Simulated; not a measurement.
# CrBr2: parallel and opposed starts

Does CrBr2 prefer parallel or opposed moments?

Program: an electronic-structure code. Level of theory: PBEsol with U = 2.1 eV on Cr d; plane-wave spin-polarised DFT, collinear, default PAW files, self-consistent single point. Results are calculated unless marked as measured.

### Step 1. Set-up

Symmetry: P4_2/mnm, No. 136, tetragonal system. The conventional cell has a = 6.742 Å, b = 6.742 Å, c = 3.748 Å, α = 90.00°, β = 90.00°, γ = 90.00°. Cr has 6 Br at 2.55 to 3.03 Å nearest. Br has 3 Cr at 2.55 to 3.03 Å nearest. Farther neighbours and most contacts between anions are not listed.

### Step 2. Run 1 (ferro ++)

The first start has every moment pointing the same way.

Contents of input.yaml:

```yaml
crystal:
  lattice:
    - [6.741987, 0.0, 0.0]
    - [0.0, 6.741987, 0.0]
    - [0.0, 0.0, 3.748061]
  atoms:
    - { symbol: Cr, position: [0.0, 0.0, 0.0], spin: 3.0 }
    - { symbol: Cr, position: [0.5, 0.5, 0.5], spin: 3.0 }
    - { symbol: Br, position: [0.318019, 0.318019, 0.0] }
    - { symbol: Br, position: [0.681981, 0.681981, 0.0] }
    - { symbol: Br, position: [0.181981, 0.818019, 0.5] }
    - { symbol: Br, position: [0.818019, 0.181981, 0.5] }
magnetization:
  spin_polarized: true
kpoints:
  mp_grid: { grid: [4, 4, 6] }
hamiltonian:
  xc: pbesol
  hubbard:
    sites: [{ species: Cr, l: d, u_eff: 2.1 }]
    projectors: ortho-atomic
scf:
  occupations: { method: fermi_dirac, width: 0.05 }
checkpoint:
  write: ground.run
  compress: false
  write_wavefunctions: false
  write_every: 100000
```

Run with:

```console
> dft run input.yaml --threads 4 --pin off --max-ram 8192MiB --backend cpu --events-out ev --progress --plain --runs-dir out
```

Numbers of over 12 decimals in the logs are rounded to 6 here.

What it wrote:

```text
Engine: dft, aarch64-unknown-linux-gnu
Pseudopotentials: kind: paw
Pseudopotential: Cr, paw, valence charge 14, recommended cutoff 420 eV (normal), Cr.paw
Pseudopotential: Br, paw, valence charge 7, recommended cutoff 420 eV (normal), Br.paw
Functional definition: PBEsol
  exchange = pbesol_x
  correlation = pbesol_c
Crystal: 6 atoms, lattice volume = 170.366 Å³
Basis set: ecut = 420 eV, 3333 PW (Γ)
Bands: 38, of which v1, the nominal top of the filled ones, is band 28 counted from 1 (27 counted from 0)
Symmetry: 16 space group operations
Space group: P42/mnm (ITA 136), of the structure as read, at distance tolerance 5.5e-5 Å
Magnetic group: BNS 136.495 (UNI 1155), of the structure as read, at distance tolerance 5.5e-5 Å
k-points: 24 of 96
Non-local potential: Cr, projectors of the file, l = 0: 3, l = 1: 2, l = 2: 3, l = 3: 1
Non-local potential: Br, projectors of the file, l = 0: 2, l = 1: 2, l = 2: 2
PAW form: soft (Blöchl's): semilocal exchange-correlation on the pseudo side does not see the compensation charge
PAW frozen core: Cr, regenerated for the run's functional, and the local potential with it (the file was generated under x = pbe(κ = 0.804, μ = 0.219515), c = pbe(β = 0.066725))
PAW frozen core: Br, regenerated for the run's functional, and the local potential with it (the file was generated under x = pbe(κ = 0.804, μ = 0.219515), c = pbe(β = 0.066725))
PAW one-centre angular grid: Cr, 590 points (default); XC on 64 Gauss nodes
PAW one-centre angular grid: Br, 110 points (default); XC on 64 Gauss nodes
Initial density: superposition of atomic densities (chi_scale 0.1, normalization cell, long waves kept (reshape's long-wave potential 0.01 eV rms))
Starting moments: Σ|m| = 6 μB on 2 of 6 sites
Initial wavefunctions: pseudopotential atomic-orbital guess
Functional: x = pbesol(κ = 0.804, μ = 0.123457), c = pbesol(β = 0.046)
SCF iter   1: F=—  HF=-17646.069225 eV  |F-HF|=—  |Δ(HF+E_count)|=         —  Δρ=6.66e-2 (↑6.66e-2 ↓1.87e-2)  dr2=1.21e1  dr2_m=1.81e0  M=8.000 μB ∫|m|=8.661 μB  β_m=1.00  ethr=3.10e-3  ⟨swp⟩=8.3  Hψ=8409  notcnv=0
preconditioner: auto → Resta (q_TF=auto, 2.267 Å⁻¹)  ε∞=5.9  [insulator: Δε(μ)=0.253 eV  Ē_g=8.115 eV  σ=0.050 eV  W_gap=0.85  n_scr=38 (ndim 8)  ℏωp=18.0 eV  f_vac=0.066  D(μ)=0.22/eV (n_scr^D=0)  ε∞_Penn≈5.9]
spin=Collinear: Resta preconditioning applied to the charge; magnetization (m = ρ↑ − ρ↓) channel mixes plain (no charge-response kernel on spin).
SCF iter   2: F=—  HF=-17644.829497 eV  |F-HF|=—  |Δ(HF+E_count)|=    1.24e0  Δρ=1.49e-2 (↑1.49e-2 ↓7.35e-3)  dr2=5.68e-1  dr2_m=6.71e-2  M=8.000 μB ∫|m|=8.712 μB  β_m=1.00  ethr=3.10e-3  ⟨swp⟩=3.0  Hψ=4206  notcnv=0  defer=89
SCF iter   3: F=—  HF=-17645.436821 eV  |F-HF|=—  |Δ(HF+E_count)|=   6.07e-1  Δρ=9.06e-3 (↑9.06e-3 ↓5.69e-3)  dr2=2.37e-1  dr2_m=7.30e-3  M=8.000 μB ∫|m|=8.744 μB  β_m=1.00  ethr=1.01e-3  ⟨swp⟩=2.0  Hψ=2507  notcnv=0  defer=89
SCF iter   4: F=—  HF=-17645.690755 eV  |F-HF|=—  |Δ(HF+E_count)|=   2.54e-1  Δρ=1.66e-3 (↑1.66e-3 ↓1.16e-3)  dr2=1.37e-2  dr2_m=7.09e-4  M=8.000 μB ∫|m|=8.750 μB  β_m=0.30  ethr=4.23e-4  ⟨swp⟩=2.3  Hψ=3436  notcnv=0  defer=89
Mixer restart at iter 4: flushing history
spin-set hold released at iteration 4 (site moments contracting): the magnetisation degrees of freedom join the quasi-Newton model from the next iteration; the mixer history was flushed
SCF iter   5: F=—  HF=-17645.821044 eV  |F-HF|=—  |Δ(HF+E_count)|=   1.30e-1  Δρ=1.80e-3 (↑1.80e-3 ↓9.87e-4)  dr2=1.45e-2  dr2_m=7.33e-4  M=8.000 μB ∫|m|=8.718 μB  β_m=0.65  ethr=2.45e-5  ⟨swp⟩=2.3  Hψ=3042  notcnv=0  defer=89
SCF iter   6: F=—  HF=-17645.976719 eV  |F-HF|=—  |Δ(HF+E_count)|=   1.56e-1  Δρ=2.76e-3 (↑2.76e-3 ↓8.36e-4)  dr2=1.52e-2  dr2_m=2.05e-3  M=8.000 μB ∫|m|=8.671 μB  β_m=0.58  ethr=2.45e-5  ⟨swp⟩=2.0  Hψ=3431  notcnv=0  defer=89
SCF iter   7: F=—  HF=-17645.974644 eV  |F-HF|=—  |Δ(HF+E_count)|=   2.07e-3  Δρ=7.60e-4 (↑7.60e-4 ↓2.63e-4)  dr2=6.97e-4  dr2_m=3.20e-4  M=8.000 μB ∫|m|=8.637 μB  β_m=0.76  ethr=2.45e-5  ⟨swp⟩=2.0  Hψ=3543  notcnv=0  defer=90
SCF iter   8: F=—  HF=-17645.975588 eV  |F-HF|=—  |Δ(HF+E_count)|=   9.44e-4  Δρ=1.95e-4 (↑1.95e-4 ↓1.10e-4)  dr2=8.55e-5  dr2_m=2.59e-5  M=8.000 μB ∫|m|=8.624 μB  β_m=0.88  ethr=1.24e-6  ⟨swp⟩=2.0  Hψ=2729  notcnv=0  defer=90
SCF iter   9: F=—  HF=-17645.975753 eV  |F-HF|=—  |Δ(HF+E_count)|=   1.65e-4  Δρ=3.88e-5 (↑3.88e-5 ↓1.93e-5)  dr2=9.35e-6  dr2_m=5.07e-7  M=8.000 μB ∫|m|=8.617 μB  β_m=0.94  ethr=1.53e-7  ⟨swp⟩=2.0  Hψ=2837  notcnv=0  defer=90
SCF iter  10: F=—  HF=-17645.975766 eV  |F-HF|=—  |Δ(HF+E_count)|=   1.30e-5  Δρ=8.84e-6 (↑8.84e-6 ↓8.60e-6)  dr2=1.07e-6  dr2_m=2.74e-8  M=8.000 μB ∫|m|=8.617 μB  β_m=0.97  ethr=1.67e-8  ⟨swp⟩=2.0  Hψ=2528  notcnv=0  defer=90
SCF iter  11: F=—  HF=-17645.975768 eV  |F-HF|=—  |Δ(HF+E_count)|=   1.85e-6  Δρ=1.22e-5 (↑1.22e-5 ↓2.48e-6)  dr2=3.44e-7  dr2_m=4.26e-8  M=8.000 μB ∫|m|=8.617 μB  β_m=0.98  ethr=1.92e-9  ⟨swp⟩=2.2  Hψ=2818  notcnv=0  defer=90
SCF iter  12: F=-17645.975768 eV  HF=-17645.975768 eV  |F-HF|=8.19e-10  |Δ(HF+E_count)|=  3.67e-10  Δρ=6.28e-7 (↑6.28e-7 ↓3.87e-7)  dr2=1.99e-9  dr2_m=1.26e-10  M=8.000 μB ∫|m|=8.617 μB  ethr=1.79e-10  ⟨swp⟩=1.0  Hψ=4588  notcnv=0
SCF 1 converged in 12 iterations: F = -17645.975768 eV  dr2 = 1.99e-9
  greatest PAW one-centre occupation: 1.000 electrons in one spin orbital (limit 2), on the Cr atom at site 1 (counted from 0), in its partial waves of l = 0
SCF converged after 12 iterations
Magnetization: 8.0000 μB (32.0000 up, 24.0000 down)
Absolute magnetization: 8.6116 μB (∫|ρ↑−ρ↓|, with the PAW one-centre terms)
Spin contamination: 0.1181 ħ² per cell (⟨S²⟩ above its minimum at these occupations)
Per-site moments (μB) at R_I (Å): [(3.583981, 1.053501), (3.583981, 1.053501), (-0.051505, 1.053501), (-0.051505, 1.053501), (-0.051505, 1.053501), (-0.051505, 1.053501)]
Free energy (F): -17645.975768 eV
Harris-Foulkes:  -17645.975768 eV  (|F-HF|=8.19e-10)
Internal energy: -17645.975761 eV  (E = F + TS)
E sigma→0 (E₀):  -17645.975765 eV
Entropy (-TS):   -0.000007 eV (-0.001 meV/atom)
Fermi energy:    4.877577 eV
--- Per-component energies (eV) ---
  E_band       = -743.064712
  E_kinetic    = 1213.178435
  E_local      = -5814.300269  (includes V_loc(G=0)·N_el)
  E_nonlocal   = 457.097678
  E_hartree    = 2354.008344
  E_xc         = -1316.355178
  E_vxc        = -761.164011  (∫ρ·V_xc dr)
  E_hubbard    = 1.318355  (on-site DFT+U / exact-exchange correction)
  E_vhub       = -7.234634  (the Hubbard potential's part of the band-sum identity)
  E_paw        = -11156.480382  (= ΣΔE_a)
  E_vpaw       = -538.661974  (= ΣTr[D̂ρ^β])
  E_aug_tail   = 0.000729  (compensation charges beyond the density's cutoff)
  E_ewald      = -3385.132553
  E_core_change = 0.689080  (= ΣΔE_core)
  E_smearing   = -0.000007  (= −TS)
  E_closure    = 0.000000  (closes the sum)
  Σ components = -17645.975768   (vs F -17645.975768, Δ=0.00e0)
Occupation matrices written to <dir>
```

Wall time 6.5 s (4 threads of Arm Neoverse V1, shared host); peak memory 0.66 GiB; 24 s of CPU time.

The column dr2 measures how far the density is from self-consistency, as an energy; F and HF (Harris–Foulkes) agree once it is small.

Site moment by atom:

```tsv
atom	site moment (μB)
Cr1	3.58
Cr2	3.58
Br3	-0.05
Br4	-0.05
Br5	-0.05
Br6	-0.05
```

The run ends ferromagnetic, with moments up to 3.58 μB.

### Step 3. Run 2 (antiferro q=(0,0,1/2) +−+−)

Wavevectors q are in fractions of the reciprocal vectors of the first cell as typed.

Now an order with opposed moments, at the same cutoff and smearing.

The shells start from the occupation matrices of the lowest run so far, in the hope that the orders share one orbital state.

The cell is doubled to 12 atoms to hold this order.

Contents of input.yaml:

```yaml
crystal:
  lattice:
    - [6.741987, 0.0, 0.0]
    - [0.0, 6.741987, 0.0]
    - [0.0, 0.0, 7.496122]
  atoms:
    - { symbol: Cr, position: [0.0, 0.0, 0.0], spin: 3.0 }
    - { symbol: Cr, position: [0.0, 0.0, 0.5], spin: -3.0 }
    - { symbol: Cr, position: [0.5, 0.5, 0.25], spin: 3.0 }
    - { symbol: Cr, position: [0.5, 0.5, 0.75], spin: -3.0 }
    - { symbol: Br, position: [0.318019, 0.318019, 0.0] }
    - { symbol: Br, position: [0.318019, 0.318019, 0.5] }
    - { symbol: Br, position: [0.681981, 0.681981, 0.0] }
    - { symbol: Br, position: [0.681981, 0.681981, 0.5] }
    - { symbol: Br, position: [0.181981, 0.818019, 0.25] }
    - { symbol: Br, position: [0.181981, 0.818019, 0.75] }
    - { symbol: Br, position: [0.818019, 0.181981, 0.25] }
    - { symbol: Br, position: [0.818019, 0.181981, 0.75] }
magnetization:
  spin_polarized: true
kpoints:
  mp_grid: { grid: [4, 4, 3] }
hamiltonian:
  xc: pbesol
  hubbard:
    occupation_matrices:
      a0_more:
        matrix:
          - [0.9822, 0.0, 0.0, 0.0, 0.0151]
          - [0.0, 0.6967, 0.2962, 0.0, 0.0]
          - [0.0, 0.2962, 0.6967, 0.0, 0.0]
          - [0.0, 0.0, 0.0, 0.9935, 0.0]
          - [0.0151, 0.0, 0.0, 0.0, 0.9655]
      a0_less:
        matrix:
          - [0.0517, 0.0, 0.0, 0.0, -0.0142]
          - [0.0, 0.1098, -0.0714, 0.0, 0.0]
          - [0.0, -0.0714, 0.1098, 0.0, 0.0]
          - [0.0, 0.0, 0.0, 0.034, 0.0]
          - [-0.0142, 0.0, 0.0, 0.0, 0.0608]
      a1_more:
        matrix:
          - [0.9822, 0.0, 0.0, 0.0, -0.0151]
          - [0.0, 0.6967, -0.2962, 0.0, 0.0]
          - [0.0, -0.2962, 0.6967, 0.0, 0.0]
          - [0.0, 0.0, 0.0, 0.9935, 0.0]
          - [-0.0151, 0.0, 0.0, 0.0, 0.9655]
      a1_less:
        matrix:
          - [0.0517, 0.0, 0.0, 0.0, 0.0142]
          - [0.0, 0.1098, 0.0714, 0.0, 0.0]
          - [0.0, 0.0714, 0.1098, 0.0, 0.0]
          - [0.0, 0.0, 0.0, 0.034, 0.0]
          - [0.0142, 0.0, 0.0, 0.0, 0.0608]
    sites:
      - { site: 0, l: d, u_eff: 2.1, starting_ns: [{ spin: up, occupation_matrix: a0_more }, { spin: down, occupation_matrix: a0_less }] }
      - { site: 1, l: d, u_eff: 2.1, starting_ns: [{ spin: up, occupation_matrix: a0_less }, { spin: down, occupation_matrix: a0_more }] }
      - { site: 2, l: d, u_eff: 2.1, starting_ns: [{ spin: up, occupation_matrix: a1_more }, { spin: down, occupation_matrix: a1_less }] }
      - { site: 3, l: d, u_eff: 2.1, starting_ns: [{ spin: up, occupation_matrix: a1_less }, { spin: down, occupation_matrix: a1_more }] }
    projectors: ortho-atomic
scf:
  occupations: { method: fermi_dirac, width: 0.05 }
  lower_state_search: "off"
checkpoint:
  write: ground.run
  compress: false
  write_wavefunctions: false
  write_every: 100000
```

What it wrote:

```text
[...]
Crystal: 12 atoms, lattice volume = 340.732 Å³
Basis set: ecut = 420 eV, 6697 PW (Γ)
Bands: 75, of which v1, the nominal top of the filled ones, is band 56 counted from 1 (55 counted from 0)
Symmetry: 8 space group operations
[...]
k-points: 12 of 48 (time reversal used)
[...]
Starting moments: Σ|m| = 12 μB on 4 of 12 sites
Starting magnetic order: antiferromagnet; a translation exchanges its spin sublattices: spin-degenerate at every k-point
[...]
SCF iter   1: F=—  HF=-35292.604546 eV  |F-HF|=—  |Δ(HF+E_count)|=         —  Δρ=4.44e-2 (↑4.44e-2 ↓4.44e-2)  dr2=1.83e1  dr2_m=3.12e0  M=0.000 μB ∫|m|=16.713 μB  β_m=1.00  ethr=3.10e-3  ⟨swp⟩=7.3  Hψ=3887  notcnv=0  defer=5
[...]
SCF iter  11: F=-35291.847660 eV  HF=-35291.847660 eV  |F-HF|=2.64e-8  |Δ(HF+E_count)|=   1.49e-6  Δρ=1.51e-6 (↑1.51e-6 ↓1.51e-6)  dr2=4.24e-8  dr2_m=1.42e-9  M=0.000 μB ∫|m|=16.894 μB  ethr=8.93e-11  ⟨swp⟩=1.4  Hψ=2207  notcnv=0
SCF 1 converged in 11 iterations: F = -35291.847660 eV  dr2 = 4.24e-8
[...]
SCF converged after 11 iterations
Magnetization: 0.0000 μB (56.0000 up, 56.0000 down)
Absolute magnetization: 16.8760 μB (∫|ρ↑−ρ↓|, with the PAW one-centre terms)
[...]
Per-site moments (μB) at R_I (Å): [(3.549393, 1.053501), (-3.549393, 1.053501), (3.549393, 1.053501), (-3.549393, 1.053501), (0.00496605, 1.053501), (-0.00496605, 1.053501), (0.00496605, 1.053501), (-0.00496605, 1.053501), (0.00496605, 1.053501), (-0.00496605, 1.053501), (0.00496605, 1.053501), (-0.00496605, 1.053501)]
Free energy (F): -35291.847660 eV
[...]
Internal energy: -35291.847659 eV  (E = F + TS)
E sigma→0 (E₀):  -35291.847659 eV
Entropy (-TS):   -0.000000 eV (-0.000 meV/atom)
Fermi energy:    4.700232 eV
[...]
--- Specified on-site occupations, and those of the state reported ---
  electrons in the specified blocks: 18.8028 specified, 18.8126 found
  site 3 (l=d) ↓: largest change of an orbital's occupation 0.0249; electrons 4.3346 specified, 4.3197 found; spectral distance 0.0270
[...]
site 0 (l=d) ↑: largest change of an orbital's occupation 0.0249; electrons 4.3346 specified, 4.3197 found; spectral distance 0.0270
[...]
Occupation matrices written to <dir>
```

Run time: 11 s. Hardware: 4 threads; peak memory 1.1 GiB.

Site moment by atom:

```tsv
atom	site moment (μB)
Cr1	3.55
Cr2	-3.55
Cr3	3.55
Cr4	-3.55
Br5	0.00
Br6	0.00
Br7	0.00
Br8	0.00
Br9	0.00
Br10	0.00
Br11	0.00
Br12	0.00
```

The run ends antiferromagnetic, with moments up to 3.55 μB, 8.66 meV an atom above the first run in free energy.

(Continued in part 2 of 2.)

[Logs and program files are shortened in this print: banners, set-up blocks, solver, clock and traceback lines can be left out without a mark of their own.]

[Logs are printed without paths, hosts, clocks, repeated set-up lines and the standing remarks that a program may print on its own settings, such as how far it seeks lower states.]

[Hosts, paths, dates, database ids (printed as entryN), source tags and the programs' standing remarks are cut or masked in the printed files.]

[Where a cell is said to come from a database of computed structures, the database is the Materials Project.]
